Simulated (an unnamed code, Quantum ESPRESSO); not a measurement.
# SrO: heat capacity C_V against temperature, fitted and tested on a withheld row

The database entry behind the starting cell differs from later determinations by our own check (about 0.5 % short), so it need not match the best structure at ambient conditions.

System: SrO, 1 Sr and 1 O in the cell, space group Fm-3m. Cell as run: a = 3.582, b = 3.582, c = 3.582 Å, angles 60.0, 60.0, 60.0°, 2 atoms.

Method: DFT LDA, scalar-relativistic, plane waves, GBRV ultrasoft pseudopotentials (Quantum ESPRESSO 7.5). Settings shared by all rows: cutoff 45 Ry, 8×8×8 k-mesh, fixed occupations, 4×4×4 q-mesh, acoustic sum rule “simple”, DOS mesh 15×15×15. QE GBRV and the unnamed code, PAW differ by 1.4 cm⁻¹ in the root mean square and by 2.4 cm⁻¹ at most, 0.5 % of the highest mode compared (acoustic modes at Γ left out; ph.x's values are those before the sum rule); the two use different potentials, and the cell was not relaxed for the second set. These are harmonic frequencies at zero temperature: anharmonic shifts and linewidths and thermal expansion are left out.

Harmonic thermodynamic functions per atom, summed over the density of states scaled to three modes an atom; melting is ignored.

The table, with one value held back:

```
temperature (K)  heat capacity C_V (J/mol-atom/K)
              0                              0.00
             50                              4.23
            100                             12.00
            200                             19.70
            300                             22.31
            400                             23.39
            500                             23.92
            600                             24.23
            700                                 ?
            800                             24.54
            900                             24.62
           1000                             24.68
```

Q: Choose a law, fit it, and give the withheld heat capacity C_V (temperature = 700 K).

**Law.** At high temperature the harmonic heat capacity approaches 3R as C_V = 3R (1 − Θ²/20T² + b/T⁴), a parabola in 1/T², with Θ the second-moment Debye temperature. Only rows above 0.85 × 3R are used. In symbols, C_V = c0 + c1 w + c2 w², w = 10⁴/T², with heat capacity C_V in J/mol-atom/K.

**Fit.** Least squares on 7 rows gives c0 = 24.9436, c1 = -26.4446 and c2 = 24.7061.

```
temperature (K)         w  computed     fit  computed − fit
            300   0.11111     22.31  22.310           0.000
            400    0.0625     23.39  23.387           0.003
            500      0.04     23.92  23.925          -0.005
            600  0.027778     24.23  24.228           0.002
            800  0.015625     24.54  24.536           0.004
            900  0.012346     24.62  24.621          -0.001
           1000      0.01     24.68  24.682          -0.002
```

The intercept, 24.94, stands against 3R = 24.94 J/(mol K). From the linear term, Θ = √(−20 × 10⁴ c1 / c0) = 460 K.

**Prediction.** At temperature = 700 K, w = 0.020408, so the law predicts 24.414 J/mol-atom/K. The computed value is 24.41 J/mol-atom/K, within one unit of its last digit of the prediction. The row lies between fitted rows, so this is an interpolation. The miss is of the size of the rounding of the printed values.

Wall times in the study that this comes from, which may hold more runs than are used here (LDA, SrO, 2 atoms, k-mesh 8×8×8, cutoff 45 Ry), on shared hosts:

| program | run | q-mesh | hardware | wall time |
| --- | --- | --- | --- | --- |
| Quantum ESPRESSO's pw.x | SCF | – | 2 MPI ranks of AMD EPYC 9R14 (Zen 4) | 8.2 s |
| Quantum ESPRESSO's ph.x | phonons by linear response | 4×4×4 | 2 MPI ranks of AMD EPYC 9R14 (Zen 4) | 16 min |
| Quantum ESPRESSO's matdyn.x | phonon density of states | 4×4×4 | 1 thread of AMD EPYC 9R14 (Zen 4) | 5.5 s |

Each time is that of one step. Some steps read the files of earlier runs, which need not all be listed here.

[Host names and launcher messages were left out of these logs when they were recorded.]

[Logs are printed without paths, hosts, clocks, repeated set-up lines and the standing remarks that a program may print on its own settings, such as how far it seeks lower states.]

[Hosts, paths, dates, database ids (printed as entryN), source tags and the programs' standing remarks are cut or masked in the printed files.]
